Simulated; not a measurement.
## MgS (Fm-3m):H_i (+1), local modes and isotope shifts

Aim: the vibrational modes that H_i brings to MgS (Fm-3m) at charge +1. Model: a cell of 54 host atoms with 1 H put in, relaxed beforehand.

Program: an electronic-structure code. Level of theory: plane-wave PAW DFT, PBEsol; finite-displacement force constants among the atoms nearest to a defect, the others at rest. Results are calculated unless marked as measured.

## 1. The starting structure

The cell holds 55 atoms: 27 Mg, 27 S and 1 H. Cell: a = 10.992 Å, b = 10.992 Å, c = 10.992 Å, α = 60.0°, β = 60.0°, γ = 60.0°. It derives from MgS (space group Fm-3m). Nearest the centre at fractional (0.587, 0.413, 0.413): H55 at 1.10 Å, S28 at 1.28 Å, Mg45 at 1.48 Å, S22 at 2.71 Å, S40 at 2.85 Å, S26 at 2.87 Å, S44 at 2.93 Å, Mg47 at 2.97 Å. The cell carries charge +1.

The cell's shortest repeat is 11.0 Å.

## 2. Vibrational modes, charge +1

Forces under small displacements give the force constants. A mode that lives on the defect needs only the atoms around it, at up to six displacements each.

The 5 atoms nearest to the defect's light atom are displaced in turn, the others stay at rest.

phon.qp1/input.yaml

```yaml
crystal:
  lattice:
    - [0.0, 7.77285385, 7.77285385]
    - [7.77285385, 0.0, 7.77285385]
    - [7.77285385, 7.77285385, 0.0]
  atoms:
    - { symbol: Mg, position: [0.00079205636, -0.00110992217, -0.00155400479] }
    - { symbol: S, position: [0.16784440897, 0.16727658133, 0.16549545984] }
    - { symbol: Mg, position: [0.00284696339, -0.0006615684, 0.33236410236] }
    - { symbol: S, position: [0.17064919608, 0.16703241214, 0.49939864218] }
    - { symbol: Mg, position: [0.00097650468, 0.00260325762, 0.6634143764] }
    - { symbol: S, position: [0.16282227107, 0.16332678964, 0.83642162669] }
    - { symbol: Mg, position: [0.00079299105, 0.33446089211, -0.00155644913] }
    - { symbol: S, position: [0.16835906463, 0.50202472212, 0.16601295019] }
    - { symbol: Mg, position: [0.00389641978, 0.33430624392, 0.33136097026] }
    - { symbol: S, position: [0.16632947104, 0.50142570143, 0.50191818207] }
    - { symbol: Mg, position: [-0.0012600864, 0.33532559384, 0.66451793658] }
    - { symbol: S, position: [0.16449141003, 0.50347600883, 0.83475302975] }
    - { symbol: Mg, position: [0.00079852938, 0.67003007102, -0.00155541905] }
    - { symbol: S, position: [0.16799164071, 0.83345337954, 0.16564417935] }
    - { symbol: Mg, position: [0.00062071734, 0.66773407924, 0.33350013135] }
    - { symbol: S, position: [0.16991004822, 0.83164875012, 0.50011723372] }
    - { symbol: Mg, position: [-0.00231148202, 0.67031944497, 0.66553581041] }
    - { symbol: S, position: [0.16534916985, 0.83642906305, 0.83389401555] }
    - { symbol: Mg, position: [0.33471740066, -0.0006598649, 0.00050544372] }
    - { symbol: S, position: [0.5017474609, 0.16703049917, 0.16830328721] }
    - { symbol: Mg, position: [0.33434678725, 0.00099192438, 0.33200314197] }
    - { symbol: S, position: [0.50079419814, 0.18205181743, 0.49844063853] }
    - { symbol: Mg, position: [0.33332131642, 0.00040122534, 0.66592229723] }
    - { symbol: S, position: [0.49733050361, 0.17041905741, 0.83291415266] }
    - { symbol: Mg, position: [0.33370896519, 0.33430333872, 0.00155014775] }
    - { symbol: S, position: [0.50426699099, 0.50142471242, 0.16397775621] }
    - { symbol: Mg, position: [0.33373700564, 0.33723446024, 0.33139208985] }
    - { symbol: S, position: [0.50078433187, 0.49156201224, 0.49844606591] }
    - { symbol: Mg, position: [0.31020058229, 0.32935876084, 0.68905499448] }
    - { symbol: S, position: [0.4991230322, 0.50243172598, 0.82932461242] }
    - { symbol: Mg, position: [0.33584429175, 0.66773773247, -0.00173156929] }
    - { symbol: S, position: [0.50246791907, 0.83164375056, 0.167567018] }
    - { symbol: Mg, position: [0.33022326034, 0.67151992414, 0.32787480395] }
    - { symbol: S, position: [0.5007976885, 0.8293825098, 0.4984442741] }
    - { symbol: Mg, position: [0.32371507429, 0.67378900885, 0.67551853434] }
    - { symbol: S, position: [0.49983811105, 0.83783566942, 0.8285924576] }
    - { symbol: Mg, position: [0.66575107153, 0.00261249697, -0.00137645985] }
    - { symbol: S, position: [0.83876526612, 0.16333077989, 0.16047811389] }
    - { symbol: Mg, position: [0.66828117726, 0.00040302146, 0.33096320302] }
    - { symbol: S, position: [0.83527324897, 0.17040964252, 0.4949829326] }
    - { symbol: Mg, position: [0.66784841797, 0.00312370455, 0.66549916612] }
    - { symbol: S, position: [0.83359616182, 0.16785162243, 0.83125150709] }
    - { symbol: Mg, position: [0.66686800366, 0.33532058197, -0.00360410088] }
    - { symbol: S, position: [0.83709640794, 0.5034765522, 0.16214757923] }
    - { symbol: Mg, position: [0.69139382777, 0.32935123174, 0.3078682234] }
    - { symbol: S, position: [0.83166896817, 0.50243492369, 0.49677510786] }
    - { symbol: Mg, position: [0.67136044361, 0.33036964005, 0.6690026691] }
    - { symbol: S, position: [0.83374420302, 0.50137541594, 0.8313935034] }
    - { symbol: Mg, position: [0.66788141594, 0.67032084485, -0.00466429518] }
    - { symbol: S, position: [0.8362469464, 0.83643011659, 0.16299717677] }
    - { symbol: Mg, position: [0.67787474314, 0.67379063441, 0.32136267694] }
    - { symbol: S, position: [0.8309359128, 0.83783743903, 0.49749184528] }
    - { symbol: Mg, position: [0.66723375911, 0.66810001069, 0.66489840715] }
    - { symbol: S, position: [0.83322926479, 0.83714852405, 0.83088589545] }
    - { symbol: H, position: [0.500760224, 0.36145612697, 0.49843244102] }
  host:
    repeats: [3, 3, 3]
    atoms:
      - { symbol: Mg, position: [0.0, 0.0, 0.0] }
      - { symbol: S, position: [0.5, 0.5, 0.5] }
total_charge: 1
basis:
  ecutwfc: 520
  xc_grid: 2
hamiltonian:
  xc: pbesol
kpoints:
  mp_grid: { grid: [1, 1, 1] }
scf:
  occupations: { method: fermi_dirac, width: 0.01 }
  max_iter: 80
output: {}
checkpoint:
  read: "../qp1.relax_smeared.run"
  write: "../phon.qp1.run"
  compress: false
  write_wavefunctions: false
  write_every: 100000
phonons:
  supercell: [1, 1, 1]
  displaced_sites: [21, 27, 28, 44, 54]
```

Launch:

```
$ dft run input.yaml --threads 4 --pin off --max-ram 7536MiB --backend cpu --events-out ev --progress --plain --runs-dir out
```

Numbers of over 12 decimals in the logs are rounded to 6 here.

The program printed:

```text
[... repeated set-up lines and file paths are left out, and long positions are rounded to six places ...]
Engine: dft, x86_64-unknown-linux-gnu
Pseudopotentials: kind: paw
Pseudopotential: Mg, paw, valence charge 10, recommended cutoff 420 eV (normal), Mg.paw
Pseudopotential: S, paw, valence charge 6, recommended cutoff 420 eV (normal), S.paw
Pseudopotential: H, paw, valence charge 1, recommended cutoff 420 eV (normal), H.paw
Functional definition: PBEsol
  exchange = pbesol_x
  correlation = pbesol_c
Crystal: 55 atoms, lattice volume = 939.229 Å³
Basis set: ecut = 520 eV, 25269 PW (Γ), exchange–correlation on 180×180×180 points (8 copies of the dense FFT grid, shifted against one another)
Bands: 271, of which v1, the nominal top of the filled ones, is band 216 counted from 1 (215 counted from 0)
Symmetry: 1 space group operations
k-points: 1
Non-local potential: Mg, projectors of the file, l = 0: 3, l = 1: 2, l = 2: 1
Non-local potential: S, projectors of the file, l = 0: 2, l = 1: 2, l = 2: 2
Non-local potential: H, projectors of the file, l = 0: 2, l = 1: 1
PAW form: soft (Blöchl's): semilocal exchange-correlation on the pseudo side does not see the compensation charge
PAW frozen core: Mg, regenerated for the run's functional, and the local potential with it (the file was generated under x = pbe(κ = 0.804, μ = 0.219515), c = pbe(β = 0.066725))
PAW frozen core: S, regenerated for the run's functional, and the local potential with it (the file was generated under x = pbe(κ = 0.804, μ = 0.219515), c = pbe(β = 0.066725))
PAW one-centre angular grid: Mg, 110 points (default); XC on 64 Gauss nodes
PAW one-centre angular grid: S, 110 points (default); XC on 64 Gauss nodes
PAW one-centre angular grid: H, 110 points (default); XC on 64 Gauss nodes
Initial density: read from a saved state, or passed on in memory by an earlier SCF of this step, an earlier step, the calling program or the single point that the run made first
Initial wavefunctions: those read from a saved state, or passed on in memory by an earlier step or the calling program
Functional: x = pbesol(κ = 0.804, μ = 0.123457), c = pbesol(β = 0.046)
iter 1 solved again at ethr=1.12e-11 eV; its pass at ethr=3.10e-3 eV (dr2=4.84e-8 eV) is discarded
SCF iter   1: F=—  HF=-75613.368170 eV  |F-HF|=—  |Δ(HF+E_count)|=         —  Δρ=2.30e-6  dr2=4.82e-8  ethr=1.12e-11  ⟨swp⟩=1.0  Hψ=753  notcnv=0
preconditioner: auto → Resta (q_TF=auto, 2.397 Å⁻¹)  ε∞=4.2  [insulator: Δε(μ)=3.077 eV  Ē_g=10.017 eV  σ=0.010 eV  W_gap=1.00  n_scr=228 (ndim 8)  ℏωp=17.8 eV  f_vac=0.000  D(μ)=0.00/eV (n_scr^D=0)  ε∞_Penn≈4.2]
SCF iter   2: F=—  HF=-75613.368170 eV  |F-HF|=—  |Δ(HF+E_count)|=   2.78e-9  Δρ=1.38e-6  dr2=1.81e-8  ethr=1.11e-11  ⟨swp⟩=1.0  Hψ=271  notcnv=0
SCF iter   3: F=—  HF=-75613.368170 eV  |F-HF|=—  |Δ(HF+E_count)|=   2.81e-9  Δρ=2.19e-7  dr2=5.90e-10  ethr=4.19e-12  ⟨swp⟩=2.0  Hψ=371  notcnv=0
SCF iter   4: F=-75613.368170 eV  HF=-75613.368170 eV  |F-HF|=1.46e-11  |Δ(HF+E_count)|=  1.46e-11  Δρ=5.18e-8  dr2=2.27e-11  ethr=1.00e-12  ⟨swp⟩=3.0  Hψ=947  notcnv=0
SCF 1 converged in 4 iterations: F = -75613.368170 eV  dr2 = 2.27e-11
[...]
SCF 2 converged in 7 iterations: F = -75613.368151 eV  dr2 = 9.72e-13
[...]
SCF 3 converged in 4 iterations: F = -75613.368153 eV  dr2 = 2.36e-12
[...]
SCF 4 converged in 7 iterations: F = -75613.368156 eV  dr2 = 8.12e-13
[...]
SCF 5 converged in 4 iterations: F = -75613.368157 eV  dr2 = 1.99e-12
[...]
SCF 6 converged in 7 iterations: F = -75613.368149 eV  dr2 = 2.14e-12
[...]
SCF 7 converged in 4 iterations: F = -75613.368148 eV  dr2 = 2.36e-12
[...]
SCF 8 converged in 7 iterations: F = -75613.368132 eV  dr2 = 1.26e-12
[...]
SCF 9 converged in 4 iterations: F = -75613.368164 eV  dr2 = 2.22e-12
[...]
SCF 10 converged in 6 iterations: F = -75613.368167 eV  dr2 = 1.42e-12
[...]
SCF 11 converged in 4 iterations: F = -75613.368166 eV  dr2 = 9.31e-13
[...]
SCF 12 converged in 7 iterations: F = -75613.368132 eV  dr2 = 1.26e-12
[...]
SCF 13 converged in 4 iterations: F = -75613.368163 eV  dr2 = 2.27e-12
[...]
SCF 14 converged in 7 iterations: F = -75613.368153 eV  dr2 = 1.05e-12
[...]
SCF 27 converged in 4 iterations: F = -75613.368148 eV  dr2 = 2.19e-12
[...]
SCF 28 converged in 7 iterations: F = -75613.368155 eV  dr2 = 7.69e-13
[...]
SCF 29 converged in 4 iterations: F = -75613.368157 eV  dr2 = 1.93e-12
[...]
SCF 30 converged in 7 iterations: F = -75613.368152 eV  dr2 = 9.24e-13
[...]
SCF 31 converged in 4 iterations: F = -75613.368152 eV  dr2 = 2.25e-12
SCF converged after 4 iterations
Free energy (F): -75613.368170 eV
Harris-Foulkes:  -75613.368170 eV  (|F-HF|=1.46e-11)
Internal energy: -75613.368170 eV  (E = F + TS)
E sigma→0 (E₀):  -75613.368170 eV
Fermi energy:    8.140830 eV
--- Per-component energies (eV) ---
  E_band       = -8858.999394
  E_kinetic    = 5033.183267
  E_local      = -44846.096756  (includes V_loc(G=0)·N_el)
  E_nonlocal   = 3350.480397
  E_hartree    = 15954.202415
  E_xc         = -3420.811784
  E_vxc        = -3431.074616  (∫ρ·V_xc dr)
  E_paw        = -23375.576861  (= ΣΔE_a)
  E_vpaw       = -873.896446  (= ΣTr[D̂ρ^β])
  E_aug_tail   = -0.000317  (compensation charges beyond the density's cutoff)
  E_ewald      = -28312.010444
  E_core_change = 3.261912  (= ΣΔE_core)
  E_smearing   = -0.000000  (= −TS)
  E_closure    = 0.000000  (closes the sum)
  E_deformation_potential = 13.695872  (in the stress; not in F)
  Σ components = -75613.368170   (vs F -75613.368170, Δ=0.00e0)
--- Forces (eV/Å), atoms counted from 1 ---
  atom   1  Mg    -0.00026042     0.00006208    -0.00021652
  atom   2  S     -0.00038612     0.00030732    -0.00034277
  [... 19 atoms left out ...]
  atom  22  S     -0.00153774     0.00022130    -0.00188587
  [... 3 atoms left out ...]
  atom  26  S      0.00055583     0.00094758    -0.00050839
  [... 1 atom left out ...]
  atom  28  S      0.00649779     0.00016536     0.00660389
  [... 4 atoms left out ...]
  atom  33  Mg    -0.00026196    -0.00134762    -0.00015987
  [... 6 atoms left out ...]
  atom  40  S      0.00078162    -0.00123335    -0.00042281
  [... 3 atoms left out ...]
  atom  44  S     -0.00012353    -0.00004793    -0.00111698
  atom  45  Mg     0.00017607    -0.00034563     0.00009282
  [... 1 atom left out ...]
  atom  47  Mg     0.00020245     0.00197215     0.00002480
  [... 3 atoms left out ...]
  atom  51  Mg    -0.00095736     0.00002021     0.00285531
  [... 3 atoms left out ...]
  atom  55  H     -0.00643678     0.00017451    -0.00620691
  max |Σ_I F_I| component: 9.18e-7 eV/Å
--- Band table (eV) ---
  k-point 0: bands = ["-67.9549", "-67.9548", "-67.9430", "-67.9430", [... 263 left out ...] "14.1399", "14.1745", "14.1812", "14.1819"]
--- Phonons: 30 displaced members + reference (amplitude 0.0025 Å, Σ member SCF iterations 163) ---
  symmetry images taken by strict's conditions (phonons.symmetry_images: auto; settled by no image being taken that strict refuses)
  force constants formed among 5 of 55 sites (S 21, S 27, Mg 28, Mg 44, H 54); the other 50 at rest. The modes move the named sites alone.
  the frequencies, the zero-point energy and the sums are of the block with the acoustic sum rule laid on its rows. Row sums over every site: 8.0e-5 eV/Å² at the most
  transpose residual: 8.1e-5 eV/Å²
  largest component of a force at the reference: 6.6e-3 eV/Å on a named site, 2.9e-3 eV/Å on a site at rest
  frequencies among the named sites at Γ of the cell (cm⁻¹): 115.66 166.62 170.41 177.41 196.47 204.65 219.63 220.06 234.97 255.06 274.00 293.40 551.89 1057.66 1688.89
  unstable modes among the named sites: 0
  frequencies as built, with no sum rule (cm⁻¹): 115.67 166.62 170.41 177.41 196.47 204.66 219.63 220.06 234.97 255.06 274.00 293.40 551.89 1057.66 1688.89
  zero-point energy: 0.361213 eV/cell   skipped modes (ω ≤ 0): 0
  not written: the harmonic force-constant file, the file of eigenvectors (these modes' are written with the force constants), the density of states and the dispersion, which are of every site
```

It took 2.6 min on 4 threads of Intel Xeon Platinum 8259CL at 2.50GHz (Skylake/Cascade Lake), shared host; peak memory 1.8 GiB.

In the SCF lines HF is the Harris–Foulkes energy and dr2 the Hartree energy of the density residual, in eV; the loop may stop once dr2 is under the threshold and the program's other checks hold. Hψ counts applications of the Hamiltonian.

Frequencies (cm⁻¹): 116, 167, 170, 177, 196, 205, 220, 220, 235, 255, 274, 293, 552, 1058, 1689.

The highest modes, neighbours within 0.3 cm⁻¹ together, with the atoms that hold the largest share of the mass-weighted motion:

| mode (cm⁻¹) | modes | mostly on | share |
| --- | --- | --- | --- |
| 1689 | 1 | H55 | 0.95 |
| 1058 | 1 | H55 | 0.98 |
| 552 | 1 | H55 | 0.97 |
| 293 | 1 | 2 Mg atoms | 0.98 |
| 274 | 1 | 2 Mg atoms | 0.71 |
| 255 | 1 | 2 Mg atoms | 0.81 |
| 235 | 1 | 2 Mg atoms | 0.95 |
| 220 | 1 | 2 Mg atoms | 0.63 |
| 220 | 1 | 2 Mg atoms | 1.00 |
| 205 | 1 | S22 | 0.65 |
| 196 | 1 | 2 S atoms | 0.68 |
| 177 | 1 | S22 | 0.74 |

Displacements in the mode at 1689 cm⁻¹, the longest set to 1:

| atom | x | y | z |
| --- | --- | --- | --- |
| H55 | -0.71 | 0.00 | -0.71 |
| S28 | 0.03 | 0.00 | 0.03 |

The same force constants with one atom's mass changed (harmonic; one of equivalent atoms and modes; a selection: the three modes with most weight on each atom were tried, and rows pass where the shift fits the atom's share). 0.113 u is the muon, whose zero-point motion makes the harmonic value poor.

| atom | mass (u) | new mass (u) | mode (cm⁻¹) | with the new mass (cm⁻¹) | old over new |
| --- | --- | --- | --- | --- | --- |
| H55 | 1.008 | 0.113 | 1689 | 4934 | 0.342 |
| H55 | 1.008 | 0.113 | 1058 | 3131 | 0.338 |
| H55 | 1.008 | 0.113 | 552 | 1629 | 0.339 |
| H55 | 1.008 | 2.014 | 1689 | 1222 | 1.383 |
| H55 | 1.008 | 2.014 | 1058 | 755 | 1.401 |
| H55 | 1.008 | 2.014 | 552 | 396 | 1.392 |
| H55 | 1.008 | 3.016 | 1689 | 1020 | 1.656 |
| H55 | 1.008 | 3.016 | 1058 | 622 | 1.699 |
| H55 | 1.008 | 3.016 | 552 | 331 | 1.668 |
| S22 | 32.060 | 33.968 | 205 | 200 | 1.021 |
| S22 | 32.060 | 33.968 | 196 | 194 | 1.016 |
| S22 | 32.060 | 33.968 | 177 | 174 | 1.019 |
| S28 | 32.060 | 33.968 | 170 | 166 | 1.027 |
| S28 | 32.060 | 33.968 | 167 | 162 | 1.028 |
| S28 | 32.060 | 33.968 | 116 | 113 | 1.021 |

## 3. Outcome

- atoms displaced: 5
- highest modes: 1689, 1058, 552, 293 cm⁻¹
- highest mode lies on: H55, share 0.95

What this shows: The highest mode among the displaced atoms lies at 1689 cm⁻¹, with a share of 0.95 on H55. More than 3 % above the host's highest zone-centre mode (397 cm⁻¹, from a linear-response run of the host's unit cell, which may be at another functional or a lower cutoff, so it is good to some per cent) lie 1689 cm⁻¹ (H55), 1058 cm⁻¹ (H55), 552 cm⁻¹ (H55). A mode above the host's spectrum can't spread into the crystal, and holding atoms can only lower the highest mode, so that one is local unless the host has higher modes off the zone centre. In the relaxed cell the nearest neighbours of H55 are S28 at 1.43 Å, S22 at 1.97 Å and Mg29 at 2.12 Å. Deuterium moves the 1689 cm⁻¹ mode to 1222 cm⁻¹, a ratio of 1.383 against √2 = 1.414 for a hydrogen on a fixed wall. These values are harmonic: anharmonicity lowers a free stretch of hydrogen by some per cent, and for hydrogen in a short hydrogen bond or a bridge it is much larger. Limits: harmonic modes at zero temperature, the far atoms held, one cell of 55 atoms sampled at the zone centre, and PBEsol's own bond lengths, which move frequencies by a few per cent.

[Logs are printed without paths, hosts, clocks, repeated set-up lines and the standing remarks that a program may print on its own settings, such as how far it seeks lower states.]

[Hosts, paths, dates, database ids (printed as entryN), source tags and the programs' standing remarks are cut or masked in the printed files.]

[For some hosts the program warned that the k-mesh of the response run may be too coarse for force constants and the static dielectric constant; such warnings are not shown here.]
